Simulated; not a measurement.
**The substitutional impurity Al_Si in Si (Fd-3m) at charge −1**

One charge state (−1) of a substitutional impurity in Si (Fd-3m), run in a cell of 64 host atoms with 1 Si taken out and 1 Al put in.

Calculated with an electronic-structure code; plane-wave PAW DFT, PBE; relaxation and single points of a defect supercell at fixed charge in a uniform background.

### 1. Starting point

The cell holds 64 atoms: 63 Si and 1 Al. Its edges and angles: a = 10.939 Å, b = 10.939 Å, c = 10.939 Å, α = 90.0°, β = 90.0°, γ = 90.0°. It derives from Si (space group Fd-3m). Nearest the centre at fractional (0.500, 0.500, 0.500): Al57 at 0.00 Å, Si23 at 2.37 Å, Si38 at 2.37 Å, Si16 at 2.37 Å, Si61 at 2.37 Å, Si60 at 3.87 Å, Si19 at 3.87 Å, Si12 at 3.87 Å. The cell carries charge −1.

As a file:

```xyz
64
Lattice="10.9391 0.0000 0.0000 0.0000 10.9391 0.0000 0.0000 0.0000 10.9391" Properties=species:S:1:pos:R:3 pbc="T T T"
Si    0.0000    0.0000    0.0000
Si    0.0000    2.7348    2.7348
Si    2.7348    0.0000    2.7348
Si    2.7348    2.7348    0.0000
Si    1.3674    1.3674    1.3674
Si    1.3674    4.1022    4.1022
Si    4.1022    1.3674    4.1022
Si    4.1022    4.1022    1.3674
Si    0.0000    0.0000    5.4695
Si    0.0000    2.7348    8.2043
Si    2.7348    0.0000    8.2043
Si    2.7348    2.7348    5.4695
Si    1.3674    1.3674    6.8369
Si    1.3674    4.1022    9.5717
Si    4.1022    1.3674    9.5717
Si    4.1022    4.1022    6.8369
Si    0.0000    5.4695    0.0000
Si    0.0000    8.2043    2.7348
Si    2.7348    5.4695    2.7348
Si    2.7348    8.2043    0.0000
Si    1.3674    6.8369    1.3674
Si    1.3674    9.5717    4.1022
Si    4.1022    6.8369    4.1022
Si    4.1022    9.5717    1.3674
Si    0.0000    5.4695    5.4695
Si    0.0000    8.2043    8.2043
Si    2.7348    5.4695    8.2043
Si    2.7348    8.2043    5.4695
Si    1.3674    6.8369    6.8369
Si    1.3674    9.5717    9.5717
Si    4.1022    6.8369    9.5717
Si    4.1022    9.5717    6.8369
Si    5.4695    0.0000    0.0000
Si    5.4695    2.7348    2.7348
Si    8.2043    0.0000    2.7348
Si    8.2043    2.7348    0.0000
Si    6.8369    1.3674    1.3674
Si    6.8369    4.1022    4.1022
Si    9.5717    1.3674    4.1022
Si    9.5717    4.1022    1.3674
Si    5.4695    0.0000    5.4695
Si    5.4695    2.7348    8.2043
Si    8.2043    0.0000    8.2043
Si    8.2043    2.7348    5.4695
Si    6.8369    1.3674    6.8369
Si    6.8369    4.1022    9.5717
Si    9.5717    1.3674    9.5717
Si    9.5717    4.1022    6.8369
Si    5.4695    5.4695    0.0000
Si    5.4695    8.2043    2.7348
Si    8.2043    5.4695    2.7348
Si    8.2043    8.2043    0.0000
Si    6.8369    6.8369    1.3674
Si    6.8369    9.5717    4.1022
Si    9.5717    6.8369    4.1022
Si    9.5717    9.5717    1.3674
Al    5.4695    5.4695    5.4695
Si    5.4695    8.2043    8.2043
Si    8.2043    5.4695    8.2043
Si    8.2043    8.2043    5.4695
Si    6.8369    6.8369    6.8369
Si    6.8369    9.5717    9.5717
Si    9.5717    6.8369    9.5717
Si    9.5717    9.5717    6.8369
```

Known beforehand: the electronic dielectric constant, 12.98, and the static one, 12.98, from a response run on this crystal (DFPT, PBE) at that run's own cell.

The cell's shortest repeat is 10.9 Å.

### 2. Geometry, PBE

Each atom starts 0.03 Å or so off its site in a random direction: a symmetric start keeps its symmetry, and would miss off-centre moves and Jahn–Teller distortions. Forces are taken at the zone centre alone. The cell holds 1 electron more than the neutral one, with a uniform background that keeps it neutral on the whole.

The input, qm1.relax_smeared/input.yaml:

```yaml
crystal:
  lattice:
    - [5.46954298, 0.0, 0.0]
    - [0.0, 5.46954298, 0.0]
    - [0.0, 0.0, 5.46954298]
  atoms:
    - { symbol: Si, position: [0.0, 0.0, 0.0] }
    - { symbol: Si, position: [0.0, 0.5, 0.5] }
    - { symbol: Si, position: [0.5, 0.0, 0.5] }
    - { symbol: Si, position: [0.5, 0.5, 0.0] }
    - { symbol: Si, position: [0.25, 0.25, 0.25] }
    - { symbol: Si, position: [0.25, 0.75, 0.75] }
    - { symbol: Si, position: [0.75, 0.25, 0.75] }
    - { symbol: Si, position: [0.75, 0.75, 0.25] }
  supercell: [2, 2, 2]
  defects: [{ substitution: { at: 56, symbol: Al } }]
total_charge: -1
basis:
  ecutwfc: 420
  xc_grid: 2
hamiltonian:
  xc: pbe
  pseudopotentials: { kind: paw, paw: { folder: soft_1 } }
kpoints:
  mp_grid: { grid: [1, 1, 1] }
scf:
  occupations: { method: fermi_dirac, width: 0.01 }
  max_iter: 100
output:
  forces: true
  charged_corrections: { epsilon: 12.98, static_epsilon: 12.98 }
relax:
  f_tol: 0.008
  max_steps: 80
  random_displacement: { amplitude: 0.03, seed: 5 }
checkpoint:
  write: "../qm1.relax_smeared.run"
  compress: false
  write_wavefunctions: true
  write_every: 100000
```

On the command line:

```bash
dft run input.yaml --threads 4 --pin off --max-ram 7536MiB --backend cpu --events-out ev --progress --plain --runs-dir out
```

Numbers of over 12 decimals in the logs are rounded to 6 here.

The log of the run:

```text
[... repeated set-up lines and file paths are left out, and long positions are rounded to six places ...]
Engine: dft, aarch64-unknown-linux-gnu
Pseudopotentials: kind: paw
Pseudopotential: Si, paw, valence charge 4, recommended cutoff 420 eV (normal), soft_1/Si.paw
Pseudopotential: Al, paw, valence charge 3, recommended cutoff 420 eV (normal), soft_1/Al.paw
Functional definition: PBE
  parameter kappa = 0.804
  parameter beta = 0.066725
  exchange = pbe_x(kappa = kappa, mu = beta*pi^2/3)
  correlation = pbe_c(beta = beta)
Crystal: 64 atoms, lattice volume = 1309.010 Å³
Basis set: ecut = 420 eV, 25677 PW (Γ), exchange–correlation on 150×150×150 points (8 copies of the dense FFT grid, shifted against one another)
Bands: 192, of which v1, the nominal top of the filled ones, is band 128 counted from 1 (127 counted from 0)
Symmetry: 1 space group operations
k-points: 1
Non-local potential: Si, projectors of the file, l = 0: 2, l = 1: 2, l = 2: 1
Non-local potential: Al, projectors of the file, l = 0: 2, l = 1: 2, l = 2: 1
PAW form: soft (Blöchl's): semilocal exchange-correlation on the pseudo side does not see the compensation charge
PAW one-centre angular grid: Si, 110 points (default); XC on 64 Gauss nodes
PAW one-centre angular grid: Al, 110 points (default); XC on 64 Gauss nodes
Initial density: superposition of atomic densities (chi_scale 0.1, normalization cell, long waves kept (reshape's long-wave potential 0.05 eV rms))
Initial wavefunctions: pseudopotential atomic-orbital guess
Functional: x = pbe(κ = 0.804, μ = 0.219515), c = pbe(β = 0.066725)
SCF iter   1: F=—  HF=-40586.102411 eV  |F-HF|=—  |Δ(HF+E_count)|=         —  Δρ=4.73e-2  dr2=2.92e1  ethr=3.10e-3  ⟨swp⟩=7.0  Hψ=959  notcnv=0  defer=24
preconditioner: auto → Resta (q_TF=auto, 2.079 Å⁻¹)  ε∞=5.2  [insulator: Δε(μ)=0.897 eV  Ē_g=8.021 eV  σ=0.010 eV  W_gap=1.00  n_scr=202 (ndim 8)  ℏωp=16.4 eV  f_vac=0.000  D(μ)=0.00/eV (n_scr^D=0)  ε∞_Penn≈5.2]
SCF iter   2: F=—  HF=-40581.498533 eV  |F-HF|=—  |Δ(HF+E_count)|=    4.60e0  Δρ=2.75e-2  dr2=9.82e0  ethr=3.10e-3  ⟨swp⟩=2.0  Hψ=224  notcnv=0  defer=51
SCF iter   3: F=—  HF=-40579.385271 eV  |F-HF|=—  |Δ(HF+E_count)|=    2.11e0  Δρ=2.46e-3  dr2=1.17e-1  ethr=3.10e-3  ⟨swp⟩=3.0  Hψ=268  notcnv=0  defer=51
SCF iter   4: F=—  HF=-40579.475345 eV  |F-HF|=—  |Δ(HF+E_count)|=   9.01e-2  Δρ=1.13e-3  dr2=1.94e-2  ethr=4.56e-5  ⟨swp⟩=4.0  Hψ=304  notcnv=0  defer=58
SCF iter   5: F=—  HF=-40579.502884 eV  |F-HF|=—  |Δ(HF+E_count)|=   2.75e-2  Δρ=1.48e-4  dr2=1.28e-3  ethr=7.57e-6  ⟨swp⟩=3.0  Hψ=252  notcnv=0  defer=58
SCF iter   6: F=—  HF=-40579.502591 eV  |F-HF|=—  |Δ(HF+E_count)|=   2.93e-4  Δρ=3.55e-5  dr2=2.53e-5  ethr=4.99e-7  ⟨swp⟩=2.0  Hψ=279  notcnv=0  defer=58
SCF iter   7: F=—  HF=-40579.502627 eV  |F-HF|=—  |Δ(HF+E_count)|=   3.61e-5  Δρ=1.06e-5  dr2=1.94e-6  ethr=6.25e-10  ⟨swp⟩=6.0  Hψ=645  notcnv=0
SCF iter   8: F=-40579.502629 eV  HF=-40579.502629 eV  |F-HF|=2.79e-8  |Δ(HF+E_count)|=   2.17e-6  Δρ=1.53e-6  dr2=7.87e-8  ethr=6.25e-10  ⟨swp⟩=4.0  Hψ=523  notcnv=0
SCF 1 converged in 8 iterations: F = -40579.502629 eV  dr2 = 7.87e-8
  greatest PAW one-centre occupation: 0.624 electrons in one spin orbital (limit 2), on the Si atom at site 15 (counted from 0), in its partial waves of l = 0
relax step   1: F+E_penalty+E_count = -40579.50262890 eV  Δ(F+E_penalty+E_count) = +0.000e0 eV  max|allowed force component| = 6.899e-1 eV/Å  Δτ_max = 0.0000 Å  (8 SCF iters, dr2 threshold 1.60e-6 eV, accepted)
[... the SCF cycles and remarks between the steps are left out from here to the last step ...]
relax step   2: F+E_penalty+E_count = -40579.96084207 eV  Δ(F+E_penalty+E_count) = -4.582e-1 eV  max|allowed force component| = 1.881e-1 eV/Å  Δτ_max = 0.0685 Å  (5 SCF iters, dr2 threshold 2.97e-5 eV, accepted)
relax step   3: F+E_penalty+E_count = -40579.98888592 eV  Δ(F+E_penalty+E_count) = -2.804e-2 eV  max|allowed force component| = 7.413e-3 eV/Å  Δτ_max = 0.0177 Å  (5 SCF iters, dr2 threshold 2.21e-6 eV, accepted)
iter 1 solved again at ethr=1.40e-10 eV; its pass at ethr=3.10e-3 eV (dr2=3.60e-7 eV) is discarded
SCF iter   1: F=—  HF=-40579.988911 eV  |F-HF|=—  |Δ(HF+E_count)|=         —  Δρ=4.03e-6  dr2=3.66e-7  ethr=1.40e-10  ⟨swp⟩=1.0  Hψ=534  notcnv=0  defer=58
SCF iter   2: F=—  HF=-40579.988886 eV  |F-HF|=—  |Δ(HF+E_count)|=   2.53e-5  Δρ=2.47e-6  dr2=1.10e-7  ethr=1.40e-10  ⟨swp⟩=2.0  Hψ=262  notcnv=0  defer=58
SCF iter   3: F=-40579.988886 eV  HF=-40579.988886 eV  |F-HF|=2.18e-8  |Δ(HF+E_count)|=   8.03e-8  Δρ=1.05e-6  dr2=2.44e-8  ethr=2.50e-11  ⟨swp⟩=4.0  Hψ=514  notcnv=0
SCF 4 converged in 3 iterations: F = -40579.988886 eV  dr2 = 2.44e-8
relax step   4: F+E_penalty+E_count = -40579.98888604 eV  Δ(F+E_penalty+E_count) = -1.213e-7 eV  max|allowed force component| = 7.424e-3 eV/Å  Δτ_max = 0.0000 Å  (3 SCF iters, accepted)
NSCF: frozen V_eff on 1 k-points
the band table was solved once a step of the walk had ended and its energy, with any forces and stress, was formed, with the checks that follow a solve (1210 applications of the Hamiltonian). They found nothing against the state; [...]
SCF converged after 3 iterations
Free energy (F): -40579.988886 eV
Harris-Foulkes:  -40579.988886 eV  (|F-HF|=2.18e-8)
Internal energy: -40579.988886 eV  (E = F + TS)
E sigma→0 (E₀):  -40579.988886 eV
Fermi energy:    6.431081 eV
--- Per-component energies (eV) ---
  E_band       = 275.227534
  E_kinetic    = 2598.781808
  E_local      = -1622.391584  (includes V_loc(G=0)·N_el)
  E_nonlocal   = 1443.416340
  E_hartree    = 500.794262
  E_xc         = -3594.057082
  E_vxc        = -3037.201847  (∫ρ·V_xc dr)
  E_paw        = -32703.436138  (= ΣΔE_a)
  E_vpaw       = -108.968145  (= ΣTr[D̂ρ^β])
  E_aug_tail   = 0.002338  (compensation charges beyond the density's cutoff)
  E_ewald      = -7203.098831
  E_smearing   = -0.000000  (= −TS)
  E_closure    = -0.000000  (closes the sum)
  E_deformation_potential = -12.287942  (in the stress; not in F)
  Σ components = -40579.988886   (vs F -40579.988886, Δ=0.00e0)
--- Forces (eV/Å), atoms counted from 1 ---
  atom   1  Si     0.00173947     0.00057132     0.00064565
  atom   2  Si    -0.00212988    -0.00339737    -0.00359692
  [... 9 atoms left out ...]
  atom  12  Si    -0.00134353     0.00165505     0.00065468
  [... 3 atoms left out ...]
  atom  16  Si    -0.00139737     0.00093508    -0.00054529
  [... 2 atoms left out ...]
  atom  19  Si     0.00153477    -0.00152568     0.00264290
  [... 3 atoms left out ...]
  atom  23  Si    -0.00053221     0.00438356     0.00258794
  [... 4 atoms left out ...]
  atom  28  Si    -0.00217904    -0.00012641    -0.00140247
  [... 9 atoms left out ...]
  atom  38  Si     0.00170089     0.00392386    -0.00209579
  [... 3 atoms left out ...]
  atom  42  Si     0.00016761     0.00032198    -0.00180869
  [... 1 atom left out ...]
  atom  44  Si    -0.00328544     0.00432639     0.00218238
  [... 12 atoms left out ...]
  atom  57  Al    -0.00322166     0.00029935     0.00101666
  [... 3 atoms left out ...]
  atom  61  Si     0.00178459    -0.00023903     0.00039855
  [... 3 atoms left out ...]
  max |Σ_I F_I| component: 3.57e-6 eV/Å
--- Charged-cell corrections in eV (Makov–Payne, q = -1.000 e, ε = 12.980) ---
  F (periodic)     = -40579.988886  (uncorrected; the corrections below are reported, never added to it)
  E_corr1          = +0.143870  (monopole, q²α_M/2εL)
  F Makov-Payne    = -40579.845016  (F + E_corr1; no measured alignment; for a localised charge, not one spread in a band: unchecked)
  no potential alignment in this run, which stands beside a crystal: run the host's input off dft write-host-input, and read the two finished runs by dft place-levels (neither reads a slab, a wire or a sheet, whose cell leaves a vacuum)
--- Band table (eV) ---
  k-point 0: bands = ["-5.8042", "-4.7841", "-4.7840", "-4.7519", [... 184 left out ...] "10.7203", "10.7204", "10.7398", "10.7399"]
--- Relaxed structure (4 steps of the walk, 4 accepted, 0 SCFs on fresh bases) ---
  F+E_penalty+E_count = -40579.98888604 eV   max|allowed force component| = 7.424e-3 eV/Å
  atoms:
    - { symbol: Si, position: [0.000157, -1.3916318599999534e-5, -0.000249] }
    - { symbol: Si, position: [0.000141, 0.250315, 0.249992] }
    [... 9 atoms left out ...]
    - { symbol: Si, position: [0.249415, 0.249224, 0.501259] }
    [... 3 atoms left out ...]
    - { symbol: Si, position: [0.372261, 0.372233, 0.627606] }
    [... 2 atoms left out ...]
    - { symbol: Si, position: [0.249181, 0.501618, 0.248828] }
    [... 3 atoms left out ...]
    - { symbol: Si, position: [0.372316, 0.627706, 0.371785] }
    [... 4 atoms left out ...]
    - { symbol: Si, position: [0.249437, 0.750748, 0.498121] }
    [... 9 atoms left out ...]
    - { symbol: Si, position: [0.628020, 0.372007, 0.371909] }
    [... 3 atoms left out ...]
    - { symbol: Si, position: [0.498461, 0.249201, 0.750568] }
    [... 1 atom left out ...]
    - { symbol: Si, position: [0.751035, 0.249086, 0.498152] }
    [... 12 atoms left out ...]
    - { symbol: Al, position: [0.500211, 0.499941, 0.499692] }
    [... 3 atoms left out ...]
    - { symbol: Si, position: [0.627836, 0.628012, 0.627521] }
    [... 3 atoms left out ...]
```

Run time: 19 s. Hardware: 4 threads of Arm Neoverse V2, shared host; peak memory 1.1 GiB; 60 s of CPU time.

Step by step:

```csv
step,energy less that of the first step (eV),largest force component (eV/Å)
1,0.0000,0.6899
2,-0.4582,0.1881
3,-0.4863,0.0074
4,-0.4863,0.0074
```

The atoms that moved most (Å, from the sites as typed, ahead of the random displacement, the mean shift of all atoms taken out):

```csv
atom,dx,dy,dz,length
Si38,0.032,-0.033,-0.031,0.055
Si61,0.030,0.033,0.031,0.054
Si16,-0.031,-0.031,0.032,0.054
Si23,-0.030,0.029,-0.032,0.053
Si44,0.010,-0.010,-0.017,0.022
Si19,-0.010,0.017,-0.010,0.022
Si42,-0.018,-0.009,0.009,0.022
Si50,-0.017,0.010,-0.008,0.022
```

The largest force component ends at 0.0074 eV/Å, within the tolerance of 0.008 eV/Å. The energy fell by 0.49 eV, counted from the randomly displaced start.

Neighbours of Al57 at the end:

| atom | distance (Å) |
| --- | --- |
| Si61 | 2.422 |
| Si38 | 2.422 |
| Si23 | 2.422 |
| Si16 | 2.423 |
| Si59 | 3.877 |
| Si51 | 3.878 |
| Si34 | 3.879 |
| Si12 | 3.879 |
| Si28 | 3.880 |
| Si42 | 3.880 |
| Si60 | 3.880 |
| Si44 | 3.881 |
| Si50 | 3.881 |
| Si58 | 3.882 |
| Si27 | 3.882 |
| Si19 | 3.882 |

(Part 1 of 2 ends here.)

[Logs are printed without paths, hosts, clocks, repeated set-up lines and the standing remarks that a program may print on its own settings, such as how far it seeks lower states.]

[Hosts, paths, dates, database ids (printed as entryN), source tags and the programs' standing remarks are cut or masked in the printed files.]

[A defect's name tells the site on which it was built; relaxed atoms can leave that site.]

[For some hosts the program warned that the k-mesh of the response run may be too coarse for force constants and the static dielectric constant; such warnings are not shown here.]
